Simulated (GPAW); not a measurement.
Records of electronic-structure calculations.

### How KBr absorbs and reflects light

It takes space group Fm-3m (No. 225, cubic). Conventional cell: a = 6.600 Å, b = 6.600 Å, c = 6.600 Å, α = 90.00°, β = 90.00°, γ = 90.00°. Br has 6 K at 3.30 Å nearest. Nearest to K lie 6 Br at 3.30 Å. Farther neighbours and most contacts between anions are not listed.

```yaml
method: DFT, PBE, plane-wave PAW (GPAW data sets), scalar-relativistic, RPA, optical limit (and 1 further level or step)
program: GPAW 26.7.0
settings_of_one_run: response mesh 9×9×9, line width 0.15 eV, local field cutoff 50 eV, cutoff 500 eV, RPA kernel
cost: 2 runs, 2.2 min in all on 1 thread of Arm Neoverse V1, shared host (the runs of this entry)
notes: Excitons and phonon-assisted transitions are missing; PBE gaps are as a rule too small, which pulls the onset down and ε∞ up. Distinct maxima of Im ε, read by a parabola through the highest points, lie at 6.46 eV (1.7), 6.95 eV (2.8), 9.98 eV (2.6) and 10.43 eV (2.4).
electronic_dielectric_constant_eps_infinity_mean_over_x_y_and_z_by_symmetry_where_fewer_were_run_rpa: 2.36
main_peak_of_im_epsilon_first_axis: 6.95 eV
```

At this level (PBE, RPA) KBr has ε∞ = 2.36 and n = 1.54 at 1550 nm, and Im ε peaks at 7.0 eV. On the mesh the gap is 4.44 eV and the least direct gap 4.44 eV.

### ZnS: optical spectrum from first principles

Symmetry: F-43m, No. 216, cubic system. Conventional cell: a = 5.404 Å, b = 5.404 Å, c = 5.404 Å, α = 90.00°, β = 90.00°, γ = 90.00°. Nearest to Zn lie 4 S at 2.34 Å. Nearest to S lie 4 Zn at 2.34 Å. Farther neighbours and most contacts between anions are not listed.

```yaml
method: DFT, LDA, plane-wave PAW (GPAW data sets), scalar-relativistic, RPA, optical limit (and 2 further levels or steps)
program: GPAW 26.7.0
settings_of_one_run: response mesh 11×11×11, line width 0.15 eV, local field cutoff 50 eV, cutoff 500 eV, RPA kernel
cost: 3 runs, 74 s in all on 1 thread of Arm Neoverse V1, shared host (the runs of this entry)
notes: The database entry behind the starting cell differs from later determinations by our own check (about 0.1 % short). In this version of GPAW the matrix elements of the optical limit are incomplete, which can lower ε − 1 by up to a tenth where first-row anions or d states rule, and shift it by more in d metals. Excitons and phonon-assisted transitions are missing; LDA gaps are as a rule too small, which pulls the onset down and ε∞ up. Distinct maxima of Im ε, read by a parabola through the highest points, lie at 4.50 eV (7.0), 5.78 eV (11), 6.26 eV (10) and 7.86 eV (6.4).
electronic_dielectric_constant_eps_infinity_mean_over_x_y_and_z_by_symmetry_where_fewer_were_run_rpa: 6.04
main_peak_of_im_epsilon_first_axis: 5.78 eV
```

At this level (LDA, RPA) ZnS has ε∞ = 6.04 and n = 2.49 at 1550 nm, and Im ε peaks at 5.8 eV. On the mesh the gap is 1.86 eV and the least direct gap 1.86 eV.

[Machine, clock and banner lines and Python warnings are left out of the logs.]

[Logs are printed without paths, hosts, clocks, repeated set-up lines and the standing remarks that a program may print on its own settings, such as how far it seeks lower states.]

[Hosts, paths, dates, database ids (printed as entryN), source tags and the programs' standing remarks are cut or masked in the printed files.]
